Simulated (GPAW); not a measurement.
# CuCl (Nantokite): one start, several treatments of the self-energy

How much does the gap of CuCl (Nantokite) depend on the approximation to the self-energy?

Method: PBE and many-body steps on it, plane waves, in GPAW 26.7.0.

The database entry behind the starting cell differs from later determinations by our own check (0.1 to 0.3 % short, probably kX units), so it need not match the best structure at ambient conditions.

## (1) Set-up

The structure is cubic, space group F-43m (No. 216). Conventional cell: a = 5.406 Å, b = 5.406 Å, c = 5.406 Å, α = 90.00°, β = 90.00°, γ = 90.00°. Cu has 4 Cl at 2.34 Å nearest. Nearest to Cl lie 4 Cu at 2.34 Å. Farther neighbours and most contacts between anions are not listed.

Coordinates:

```xyz
2
Lattice="0.0000 2.7028 2.7028 2.7028 0.0000 2.7028 2.7028 2.7028 0.0000" Properties=species:S:1:pos:R:3 pbc="T T T"
Cu    0.0000    0.0000    0.0000
Cl    1.3514    1.3514    1.3514
```

The cell and positions come from the Crystallography Open Database and are kept as given unless a step says otherwise.

## (2) Empty states on the mesh, 6×6×6 mesh, 217 bands

This step: GPAW 26.7.0; DFT, PBE, plane waves, PAW.

The sums over transitions need many empty states on a uniform mesh; this step solves for them.

run.py reads:

```python
import json
import numpy as np
from gpaw.mpi import world
from gpaw import GPAW

calc = GPAW('gs.gpw').fixed_density(kpts={'size': (6, 6, 6), 'gamma': True},
    parallel={'domain': 1, 'band': 1},
    txt='nscf.txt')
calc.diagonalize_full_hamiltonian(nbands=217)
calc.write('full.gpw', mode='all')
res = {}
kpts = calc.get_ibz_k_points()
res['kpts'] = kpts
res['eigenvalues'] = [calc.get_eigenvalues(kpt=k) for k in range(len(kpts))]
res['n_electrons'] = calc.get_number_of_electrons()

if world.rank == 0:
    with open('result.json', 'w') as f:
        json.dump(res, f, default=lambda x: x.tolist())
```

Launch:

```console
mpirun -n 4 gpaw python run.py
```

Numbers of over 12 decimals in the logs are rounded to 6 here.

Output:

```text
Diagonalizing LCAO Hamiltonian
Converting LCAO to pw mode
convergence criteria:
- Maximum integral of absolute [eigenst]ate change: 4e-08 eV^2 / valence electron
maximum number of iterations: 100

SCF iterations
|iter     |     time |      energy | eigst |  dens |
|iter:   1|  |             | +1.15 |       |
|iter:   2|  |             | -0.18 |       |
|iter:   3|  |             | -1.26 |       |
[...]
|iter:   8|  |             | -5.80 |       |
|iter:   9|  |             | -6.71 |       |
|iter:  10|  |             | -7.57c|       |
SCF steps: 10
  __  _  _
 | _ |_)|_||  |
 |__||  | ||/\| - 26.7.0

Input parameters:
  mode=PW(ecut=600.0),
  convergence={'density': 1e-06, 'bands': -3},
  gpts=array([24, 24, 24]),
  kpts=MonkhorstPack(size=(6, 6, 6), gamma=True),
  maxiter=100,
  nbands=16,
  occupations=Occupations(name='fermi-dirac', width=0.001, fixmagmom=False),
  parallel={'domain': 1, 'band': 1},
  xc=XC(name='PBE')
Matrix size: 1363x1363
# Writing to full.gpw (mode='all')
  [... matrices ...]

timing:  # [seconds]
  Total: 5.025  # ━━━━━━━━━━━━━━━━━━━━━━━━━━━━━━━━━━━━━━━━━━━━━━━━━━━━━━━━━━━
```

It took 8.9 s on 4 MPI ranks of AMD EPYC 9R45, shared host; peak memory 1.4 GiB.

This step gave:

| Quantity | Value |
| --- | --- |
| gap | 0.5426 eV |
| k of the valence top | 0, 0, 0 |
| k of the conduction bottom | 0, 0, 0 |
| least direct gap | 0.5426 eV |
| k points computed | 16 |
| lowest point of the top converged band, above the valence top | 165.5594 eV |

On this mesh the gap is 0.543 eV.

## (3) G0W0, Godby-Needs plasmon pole

G0W0 replaces the xc potential by the self-energy, built once from these orbitals. Only a window of levels is corrected, while the sums run over the empty bands that the input names.

This step: G0W0 with a vertex from the rALDA kernel on PBE, plane waves, PAW.

run.py reads:

```python
import json
import numpy as np
from gpaw.mpi import world
from gpaw.response.g0w0 import G0W0

gw = G0W0('full.gpw',
    filename='gw',
    kpts=[0],
    bands=(7, 11),
    ecut=175,
    nbands=207,
    integrate_gamma='WS',
    ppa=True,
    xc='rALDA',
    fxc_mode=None,
    fxc_modes=['GWP', 'GWS', 'GWG'],
    do_GW_too=True)
gw.calculate()
res = {mode: {k: v for k, v in r.items() if k != 'sigma_eskwn'}
       for mode, r in gw.all_results.items()}

if world.rank == 0:
    with open('result.json', 'w') as f:
        json.dump(res, f, default=lambda x: x.tolist())
```

Launch:

```console
mpirun -n 4 gpaw python run.py
```

Output:

```text
Using integrator: PointIntegrator
FrequencyGridDescriptor(from 0.000+0.000j to 0.000+27.211j eV, 2 points)
Nonperiodic BCs:  [False False False]
Using integrator: PointIntegrator
FrequencyGridDescriptor(from 0.000+0.000j to 0.000+27.211j eV, 2 points)
Nonperiodic BCs:  [False False False]
  ___  _ _ _
 |   || | | |
 | | || | | |
 |__ ||_____|
 |___|

BZ k-points: Symmetries present (total): 24

  [... matrices ...]
216 k-points: 6 x 6 x 6 Monkhorst-Pack grid + [1/12,1/12,1/12]
16 k-points in the irreducible part of the Brillouin zone
       k-points in crystal coordinates                weights
   0:     0.00000000    0.00000000    0.00000000          1/216
   1:     0.16666667    0.16666667    0.00000000          6/216
   2:     0.16666667    0.16666667    0.16666667          8/216
   3:     0.33333333    0.16666667    0.16666667         12/216
   4:     0.33333333    0.33333333   -0.33333333         12/216
   5:     0.33333333    0.33333333    0.00000000          6/216
   6:     0.33333333    0.33333333    0.16666667         24/216
   7:     0.33333333    0.33333333    0.33333333          8/216
   8:     0.50000000    0.33333333   -0.33333333         24/216
   9:     0.50000000    0.33333333   -0.16666667         12/216
          ...
  15:     0.50000000    0.50000000    0.50000000          4/216

Distributing spins, k-points and bands (1 x 1 x 4) over 4 processes
Number of blocks: 1

Quasi particle states:
k-points (IBZ indices): [0]
Band range: (7, 11)
  [... matrices ...]
Computational parameters:
Plane wave cut-off: 175 eV
Number of bands: 207
Coulomb cutoff: None
Broadening: 0.1 eV

fxc modes: GW, GWG, GWP, GWS
Kernel: rALDA
Using Godby-Needs plasmon-pole approximation:
  Fitting energy: i*E0, E0 = 1.000 Hartree
Summing all q:

Calculating screened Coulomb potential
No Coulomb truncation
FrequencyGridDescriptor(from 0.000+0.000j to 0.000+27.211j eV, 2 points)
Removing empty qpoint cache files...

Calculating chi0 body with:
    Ground state adapter containing:
    Number of spins: 1
    Number of kpoints: 216
    Number of irreducible kpoints: 16
    Number of completely occupied states: 9
    Number of partially occupied states: 9
    Occupied states memory: 1.8984375 M / cpu

    Linear response parametrization:
    q_c: [1.3877787807814457e-17, 1.3877787807814457e-17, 1.3877787807814457e-17]
    Number of frequency points: 2
    Planewave cutoff: 175.0
    Number of bands: 207
    Number of planewaves: 181
    Broadening (eta): 1e-06
    comm.size: 4
    kncomm.size: 4
    blockcomm.size: 1

    Memory estimate of potentially large arrays:
        chi0_wGG: 0.999786 M / cpu
Integrating chi0 body.

Symmetries of q_c:
    Direct symmetries (Uq -> q): 24
    Indirect symmetries (TUq -> q): 24
In total 48 allowed symmetries.

  [... matrices ...]
16 groups of equivalent kpoints. 92.592593% reduction.

Integral kind: response function
Integrating chi0 head and wings.

Symmetries of q_c:
    Direct symmetries (Uq -> q): 24
    Indirect symmetries (TUq -> q): 24
In total 48 allowed symmetries.

  [... matrices ...]
16 groups of equivalent kpoints. 92.592593% reduction.

Integral kind: response function wings
Calculating rALDA kernel at 175.0 eV cutoff
q point 0 complete
q point 1 complete
q point 2 complete
q point 3 complete
q point 4 complete
q point 5 complete
q point 6 complete
q point 7 complete
q point 8 complete
q point 9 complete
q point 10 complete
[... the further q-points ...]

Results:
f:      Occupation numbers
eps:     KS-eigenvalues [eV]
vxc:     KS vxc [eV]
exx:     Exact exchange [eV]
sigma:   Self-energies [eV]
dsigma:  Self-energy derivatives
Z:       Renormalization factors
qp:      QP-energies [eV]

k-point 0 (0): (0.000, 0.000, 0.000)                GWP
band       f     eps     vxc     exx   sigma  dsigma       Z      qp
                                                                  GWP
   7   1.000   4.357 -34.315 -42.094   7.046  -0.389   0.720   3.830
   8   1.000   4.357 -34.315 -42.094   7.046  -0.389   0.720   3.830
   9   0.000   4.899 -11.742  -7.470  -4.139  -0.233   0.811   5.007
  10   0.000  11.005 -11.809  -6.533  -4.743  -0.246   0.802  11.432
                                                                  GWS
   7   1.000   4.357 -34.315 -42.094   6.665  -0.349   0.741   3.531
   8   1.000   4.357 -34.315 -42.094   6.665  -0.349   0.741   3.531
[...]
GWG
[...]
GW
[...]
8   1.000   4.357 -34.315 -42.094   6.772  -0.369   0.730   3.622
   9   0.000   4.899 -11.742  -7.470  -3.980  -0.221   0.819   5.139
  10   0.000  11.005 -11.809  -6.533  -4.551  -0.232   0.811  11.593
```

The job ended after 7.8 min (4 MPI ranks; peak memory 3.8 GiB; 31 min of CPU time).

This step gave:

```yaml
gap_with_the_vertex_in_the_polarisability: 1.177 eV
gap_with_the_vertex_in_the_self_energy: 2.108 eV
gap_with_the_vertex_in_both: 1.818 eV
g0w0_gap_on_the_points_computed: 1.517 eV
least_direct_g0w0_gap_on_the_computed_points: 1.517 eV
z_at_the_valence_top: 0.7304
z_at_the_conduction_bottom: 0.8193
starting_gap_on_the_mesh: 0.5426 eV
k_of_the_valence_top: 0, 0, 0
k_of_the_conduction_bottom: 0, 0, 0
```

The gap on the mesh goes from 0.54 eV to 1.52 eV, a correction of +0.97 eV.

## (4) G0W0 with rALDA vertex

Edit run.py of step 3 so:

```diff
@@ -9,4 +9,4 @@
     bands=(7, 11),
-    ecut=175,
-    nbands=207,
+    ecut=105,
+    nbands=96,
     integrate_gamma='WS',
@@ -14,5 +14,3 @@
     xc='rALDA',
-    fxc_mode=None,
-    fxc_modes=['GWP', 'GWS', 'GWG'],
-    do_GW_too=True)
+    fxc_mode='GWG')
 gw.calculate()
```

Launch:

```console
mpirun -n 4 gpaw python run.py
```

Output:

```text
Using integrator: PointIntegrator
FrequencyGridDescriptor(from 0.000+0.000j to 0.000+27.211j eV, 2 points)
Nonperiodic BCs:  [False False False]
Using integrator: PointIntegrator
FrequencyGridDescriptor(from 0.000+0.000j to 0.000+27.211j eV, 2 points)
Nonperiodic BCs:  [False False False]
  ___  _ _ _
 |   || | | |
 | | || | | |
 |__ ||_____|
 |___|

BZ k-points: Symmetries present (total): 24

  [... matrices ...]
216 k-points: 6 x 6 x 6 Monkhorst-Pack grid + [1/12,1/12,1/12]
16 k-points in the irreducible part of the Brillouin zone
       k-points in crystal coordinates                weights
   0:     0.00000000    0.00000000    0.00000000          1/216
   1:     0.16666667    0.16666667    0.00000000          6/216
   2:     0.16666667    0.16666667    0.16666667          8/216
[...]
9:     0.50000000    0.33333333   -0.16666667         12/216
          ...
  15:     0.50000000    0.50000000    0.50000000          4/216

Distributing spins, k-points and bands (1 x 1 x 4) over 4 processes
Number of blocks: 1

Quasi particle states:
k-points (IBZ indices): [0]
Band range: (7, 11)
  [... matrices ...]
Computational parameters:
Plane wave cut-off: 105 eV
Number of bands: 96
Coulomb cutoff: None
Broadening: 0.1 eV

fxc modes: GWG
Kernel: rALDA
Using Godby-Needs plasmon-pole approximation:
  Fitting energy: i*E0, E0 = 1.000 Hartree
Summing all q:

Calculating screened Coulomb potential
No Coulomb truncation
FrequencyGridDescriptor(from 0.000+0.000j to 0.000+27.211j eV, 2 points)
Removing empty qpoint cache files...

Calculating chi0 body with:
    Ground state adapter containing:
    Number of spins: 1
    Number of kpoints: 216
    Number of irreducible kpoints: 16
    Number of completely occupied states: 9
    Number of partially occupied states: 9
    Occupied states memory: 1.8984375 M / cpu

    Linear response parametrization:
    q_c: [1.3877787807814457e-17, 1.3877787807814457e-17, 1.3877787807814457e-17]
    Number of frequency points: 2
    Planewave cutoff: 105.0
    Number of bands: 96
    Number of planewaves: 113
    Broadening (eta): 1e-06
    comm.size: 4
    kncomm.size: 4
    blockcomm.size: 1

    Memory estimate of potentially large arrays:
        chi0_wGG: 0.389679 M / cpu
Integrating chi0 body.

Symmetries of q_c:
    Direct symmetries (Uq -> q): 24
    Indirect symmetries (TUq -> q): 24
In total 48 allowed symmetries.

  [... matrices ...]
16 groups of equivalent kpoints. 92.592593% reduction.

Integral kind: response function
Integrating chi0 head and wings.

Symmetries of q_c:
    Direct symmetries (Uq -> q): 24
    Indirect symmetries (TUq -> q): 24
In total 48 allowed symmetries.

  [... matrices ...]
16 groups of equivalent kpoints. 92.592593% reduction.

Integral kind: response function wings
Calculating rALDA kernel at 105.0 eV cutoff
q point 0 complete
q point 1 complete
q point 2 complete
[...]
q point 9 complete
q point 10 complete
[... the further q-points ...]

Results:
f:      Occupation numbers
eps:     KS-eigenvalues [eV]
vxc:     KS vxc [eV]
exx:     Exact exchange [eV]
sigma:   Self-energies [eV]
dsigma:  Self-energy derivatives
Z:       Renormalization factors
qp:      QP-energies [eV]

k-point 0 (0): (0.000, 0.000, 0.000)                GWG
band       f     eps     vxc     exx   sigma  dsigma       Z      qp
                                                                  GWG
   7   1.000   4.357 -34.315 -42.094   6.779  -0.356   0.737   3.620
   8   1.000   4.357 -34.315 -42.094   6.779  -0.356   0.737   3.620
   9   0.000   4.899 -11.742  -7.470  -3.413  -0.203   0.831   5.613
  10   0.000  11.005 -11.809  -6.533  -3.952  -0.216   0.822  12.093
```

Elapsed: 1.7 min, on 4 MPI ranks; peak memory 2.4 GiB.

This step gave:

| Item | Value |
| --- | --- |
| quasiparticle gap on the points computed | 1.993 eV |
| least direct quasiparticle gap on the computed points | 1.993 eV |
| Z at the valence top | 0.7374 |
| Z at the conduction bottom | 0.8310 |
| starting gap on the mesh | 0.5426 eV |
| k of the valence top | 0, 0, 0 |
| k of the conduction bottom | 0, 0, 0 |

Against G0W0 in GPAW (6×6×6 mesh, 207 bands, screening to 175 eV, Godby-Needs plasmon pole), the gap moves by +0.476 eV.

## (5) The runs together

Times are wall times on 4 MPI ranks of AMD EPYC 9R45, shared host, good to a factor of about two.

```csv
run,mesh,bands,screening cutoff (eV),DFT gap (eV),gap on the mesh (eV),direct (eV),time
"G0W0, Godby-Needs plasmon pole",6×6×6,207,175,0.543,1.517,1.517,7.8 min
G0W0 with rALDA vertex,6×6×6,96,105,0.543,1.993,1.993,1.7 min
```

## (6) Summary of results

```yaml
g0w0_godby_needs_plasmon_pole: 1.517 eV
g0w0_with_ralda_vertex: 1.993 eV
known_limits: not at the basis limit; d shell near the gap, gap tends to lie low; coarse k mesh
```

What this shows: G0W0 with rALDA vertex: +0.476 eV against G0W0, Godby-Needs plasmon pole, at other bands or cutoff, so not like for like. With the rALDA kernel as a vertex the gap is 1.18 eV (in the polarisability), 2.11 eV (in the self-energy) and 1.82 eV (in both), against 1.52 eV without. Bands and cutoff are finite, so the gap is not at the basis limit. The miss can reach some tenths of an eV and take either sign; the mesh is an error of its own. These stock PAW sets were not made for GW. In the G0W0 runs levels were corrected at 1 k point alone, so a gap called «on the mesh» is the least over those, and an edge elsewhere would be missed. The 6×6×6 mesh is coarse for this cell, which bears on the long-range parts of exchange and screening. A d shell, filled or nearly so, lies near the gap. One-shot GW converges very slowly in bands there, not always from below, and on a semilocal start the gap tends to come out low; starts rich in exact exchange can overshoot instead.

[Paths, hosts, dates, memory and timing lines, banners, echoed tables and standing remarks are left out of the program output.]

[Logs are printed without paths, hosts, clocks, repeated set-up lines and the standing remarks that a program may print on its own settings, such as how far it seeks lower states.]

[Runs of the session that timed out or met a known fault of the program may be left out.]

[Hosts, paths, dates, database ids (printed as entryN), source tags and the programs' standing remarks are cut or masked in the printed files.]
